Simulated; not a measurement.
# Collinear magnetic orders of EuGa4, part 2 of 2

Wanted: the moments of EuGa4 and the energy of each order that was tried.

Plane-wave spin-polarised DFT; first run at LDA with U = 6 eV on Eu f; each input names its own settings.

So far, largest site moment (μB): step 2 (start 1: ferro +) 6.95; step 3 (order 2, typed as antiferro q=(0,0,1/2) +−) 6.95.

The database entry behind the starting cell differs from later determinations by our own check (about 0.5 % long), so it need not match the best structure at ambient conditions.

In doubt: couplings from runs with rigid moments are approximate, which bears on exchange couplings and what follows from them.

## (4) Run 3 (antiferro q=(1/2,1/2,1/2) +−)

Level of this step: LDA with U = 6 eV on Eu f; plane-wave spin-polarised DFT, collinear, default PAW files, self-consistent single point.

A self-consistent run from these starting moments shows which magnetic state they lead to.

The cell is doubled to 10 atoms to hold this order.

This run holds the same structure in another cell (a 6.205 → 12.409 Å, b 6.205 → 10.720 Å, c 12.409 → 4.420 Å, α 138.3 → 90.0°, β 138.3 → 69.1°, γ 60.5 → 30.2°).

The input, input.yaml:

```yaml
crystal:
  lattice:
    - [-4.42, 4.42, 10.72]
    - [0.0, 0.0, 10.72]
    - [0.0, 4.42, 0.0]
  atoms:
    - { symbol: Eu, position: [0.0, 0.0, 0.0], spin: 7.0 }
    - { symbol: Eu, position: [0.5, 0.0, 0.0], spin: -7.0 }
    - { symbol: Ga, position: [0.0, 0.25, 0.5] }
    - { symbol: Ga, position: [0.5, 0.25, 0.5] }
    - { symbol: Ga, position: [0.5, 0.75, 0.5] }
    - { symbol: Ga, position: [0.0, 0.75, 0.5] }
    - { symbol: Ga, position: [0.0, 0.38, 0.0] }
    - { symbol: Ga, position: [0.5, 0.38, 0.0] }
    - { symbol: Ga, position: [0.0, 0.62, 0.0] }
    - { symbol: Ga, position: [0.5, 0.62, 0.0] }
magnetization:
  spin_polarized: true
kpoints:
  mp_grid: { grid: [6, 12, 12] }
hamiltonian:
  xc: lda
  hubbard:
    sites: [{ species: Eu, l: f, u_eff: 6.0 }]
    projectors: ortho-atomic
scf:
  occupations: { method: fermi_dirac, width: 0.15 }
checkpoint:
  write: ground.run
  compress: false
  write_wavefunctions: false
  write_every: 100000
```

Started as:

```console
dft run input.yaml --threads 4 --pin off --max-ram 8192MiB --backend cpu --events-out ev --progress --plain --runs-dir out
```

Numbers of over 12 decimals in the logs are rounded to 6 here.

The program printed:

```text
[...]
k-point 1 ↑: bands = [... 65 lower, 9.2897, 9.8312, 10.4510, 10.4999, 10.9794, 11.0577, 11.2649, 11.8445, ... 21 higher]
  k-point 2 ↑: bands = [... 65 lower, 9.4020, 10.0546, 10.2877, 10.3419, 10.5657, 10.8397, 11.7495, 11.9466, ... 21 higher]
  k-point 99 ↓: bands = [... 65 lower, 8.3972, 8.4062, 8.4661, 8.4661, 10.4006, 10.6797, 13.3543, 13.3543, ... 21 higher]
Occupation matrices written to <dir>
[key lines of the parts left out:]
SCF converged after 14 iterations (8 of them in the search for the orbital order of the open f shells)
Magnetization: 0.0000 μB (69.0000 up, 69.0000 down)
Free energy (F): -46791.162534 eV
Fermi energy:    10.509378 eV
```

Elapsed: 4 min, on 4 threads of Arm Neoverse V1, shared host; peak memory 3.2 GiB; 16 min of CPU time.

Site moment by atom:

| atom | site moment (μB) |
| --- | --- |
| Eu1 | 6.96 |
| Eu2 | -6.96 |
| Ga3 | 0.00 |
| Ga4 | 0.00 |
| Ga5 | 0.00 |
| Ga6 | 0.00 |
| Ga7 | 0.00 |
| Ga8 | 0.00 |
| Ga9 | 0.00 |
| Ga10 | 0.00 |

The run ends antiferromagnetic, with moments up to 6.96 μB, 0.575 meV an atom below the first run in free energy.

## (5) Run 4 (antiferro q=(0,1/2,0) +−)

This order needs a doubled cell of 10 atoms.

This run holds the same structure in another cell (a 12.409 → 6.205 Å, b 10.720 → 12.409 Å, c 4.420 → 6.205 Å, α 90.0 → 138.3°, β 69.1 → 138.3°, γ 30.2 → 60.5°).

input.yaml, the sections that differ from step 4:

```yaml
crystal:
  lattice:
    - [-2.21, 2.21, 5.36]
    - [4.42, -4.42, 10.72]
    - [2.21, 2.21, -5.36]
  atoms:
    - { symbol: Eu, position: [0.0, 0.0, 0.0], spin: 7.0 }
    - { symbol: Eu, position: [0.0, 0.5, 0.0], spin: -7.0 }
    - { symbol: Ga, position: [0.75, 0.125, 0.5] }
    - { symbol: Ga, position: [0.75, 0.625, 0.5] }
    - { symbol: Ga, position: [0.25, 0.375, 0.5] }
    - { symbol: Ga, position: [0.25, 0.875, 0.5] }
    - { symbol: Ga, position: [0.38, 0.19, 0.0] }
    - { symbol: Ga, position: [0.38, 0.69, 0.0] }
    - { symbol: Ga, position: [0.62, 0.31, 0.0] }
    - { symbol: Ga, position: [0.62, 0.81, 0.0] }
kpoints:
  mp_grid: { grid: [12, 6, 12] }
# magnetization, hamiltonian, scf, checkpoint: as in step 4
```

The program printed:

```text
band count auto-derived: 94 (N_el = 138.0; filled up to band 69; 92 by the electrons, moments and atoms)
Engine: dft, aarch64-unknown-linux-gnu
Pseudopotentials: kind: paw
Pseudopotential: Eu, paw, valence charge 17, recommended cutoff 420 eV (normal), Eu.paw
Pseudopotential: Ga, paw, valence charge 13, recommended cutoff 420 eV (normal), Ga.paw
Functional definition: SPW92
  exchange = slater_x
  correlation = pw_c
Crystal: 10 atoms, lattice volume = 209.430 Å³
Basis set: ecut = 420 eV, 4117 PW (Γ)
[...]
SCF iter   7: F=—  HF=-46791.157147 eV  |F-HF|=—  |Δ(HF+E_count)|=   2.66e-3  Δρ=2.40e-4 (↑2.40e-4 ↓2.39e-4)  dr2=4.61e-4  dr2_m=3.64e-5  M=-0.000 μB ∫|m|=14.291 μB  β_m=0.92  ethr=1.99e-6  ⟨swp⟩=2.0  Hψ=77419  notcnv=0
SCF iter   8: F=—  HF=-46791.157236 eV  |F-HF|=—  |Δ(HF+E_count)|=   8.91e-5  Δρ=7.08e-5 (↑7.08e-5 ↓6.86e-5)  dr2=3.38e-5  dr2_m=2.38e-6  M=0.000 μB ∫|m|=14.292 μB  β_m=0.96  ethr=3.34e-7  ⟨swp⟩=2.0  Hψ=79057  notcnv=0
Initial density: handed on by an earlier stage of this run
```

Wall time 6.5 min (4 threads); peak memory 6.6 GiB.

Residual by cycle:

cycle, log10 residual and a bar from the least value:
```
        1        0.6 ##############################
        2        0.3 ############################
        3       -0.4 ########################
        4       -1.5 #################
        5       -2.1 ##############
        6       -2.6 ###########
        7       -3.3 #######
        8       -4.5
```

The run was cut off at its time limit.

After 8 cycles the residual stands at 3.4e-5.

## (6) The states side by side

Lowest of the starts tried; no proof of the ground state. Ranking, by row:

| typed order | final state | order kept | energy over the lowest (meV an atom) | energy (meV a magnetic atom) | largest moment (μB) | net moment (μB a cell) | atoms |
| --- | --- | --- | --- | --- | --- | --- | --- |
| antiferro q=(1/2,1/2,1/2) +- | antiferromagnetic | yes | 0 | 0 | 6.956 | 0 | 10 |
| ferro + | ferromagnetic | yes | 0.575 | 2.875 | 6.946 | 7.029 | 5 |
| antiferro q=(0,0,1/2) +- | antiferromagnetic | yes | 0.613 | 3.064 | 6.95 | 0 | 10 |

## (7) Check by the couplings

Couplings from a run on the lowest state (rigid moments), for some of the shells:

| pair | distance (Å) | mean J (meV) | range within the shell (meV) |
| --- | --- | --- | --- |
| Eu–Eu | 4.42 | 0.182 | 0 |
| Eu–Eu | 6.20 | 0.0049 | 0 |
| Eu–Eu | 6.25 | 0.0280 | 0 |
| Eu–Eu | 8.81 | -0.0369 | 0 |
| Eu–Eu | 8.84 | 0.00103 | 0 |
| Eu–Eu | 9.88 | 0.00728 | 0 |
| Eu–Eu | 10.72 | 0.0225 | 0 |

With E = −Σ J e·e over ordered pairs, summed pair by pair out to 10.80 Å, the orders cost (meV a magnetic atom):

| typed order | self-consistent | from the couplings |
| --- | --- | --- |
| antiferro q=(1/2,1/2,1/2) +- | 0.0 | 0.0 |
| ferro + | 2.9 | 2.1 |
| antiferro q=(0,0,1/2) +- | 3.1 | 2.6 |

## (8) Summary of results

| Item | Value |
| --- | --- |
| lowest state found | antiferromagnetic (typed antiferro q=(1/2,1/2,1/2) +−) |
| largest site moment in that state | 6.96 μB |
| net moment a cell in that state | 0 μB |
| next state | ferromagnetic, 2.88 meV a magnetic atom higher |

**Reading.** Of the runs that finished, the antiferromagnetic state from the start «antiferro q=(1/2,1/2,1/2) +−» lies lowest, with moments up to 6.96 μB, 2.9 meV a magnetic atom below the next, a ferromagnetic state. The moments on Eu change by no more than 1 % between the orders, so they keep their size. The couplings rank the orders as the self-consistent runs do; the largest miss is 0.774 meV, on an order at 2.88 meV. Not in the ranking, since the run did not finish: «antiferro q=(0,1/2,0) +−».

Caveats: Only free energies at a smearing of 0.15 eV are compared; with states at the Fermi level the differences shift at zero width. Only the starts of this study were tried; further patterns, canted and longer-period orders are not in the ranking. Computed site moments are spin alone, and a bulk measurement is set against the net moment of the parallel state; measured ones hold the orbital part as well. The cell is a database entry; whether it is the phase that this substance takes at low temperature was not checked, so the results belong to this structure alone. The 4f shell is half filled, so it carries no orbital moment to first order.

Computed beside measured:

```
                                     quantity  measured  LDA with U = 6 eV on Eu f
moment (net of the parallel state, a Eu) (μB)         7              7.03 (+0.4 %)
```

Measured values from arxiv:2208.06407 (2022).

How well it matches: The moment is off by +0.4 %. No cell relaxation is part of this session.

[Logs and program files are shortened in this print: banners, set-up blocks, solver, clock and traceback lines can be left out without a mark of their own.]

[Logs are printed without paths, hosts, clocks, repeated set-up lines and the standing remarks that a program may print on its own settings, such as how far it seeks lower states.]

[Hosts, paths, dates, database ids (printed as entryN), source tags and the programs' standing remarks are cut or masked in the printed files.]

[Where a cell is said to come from a database of computed structures, the database is the Materials Project.]
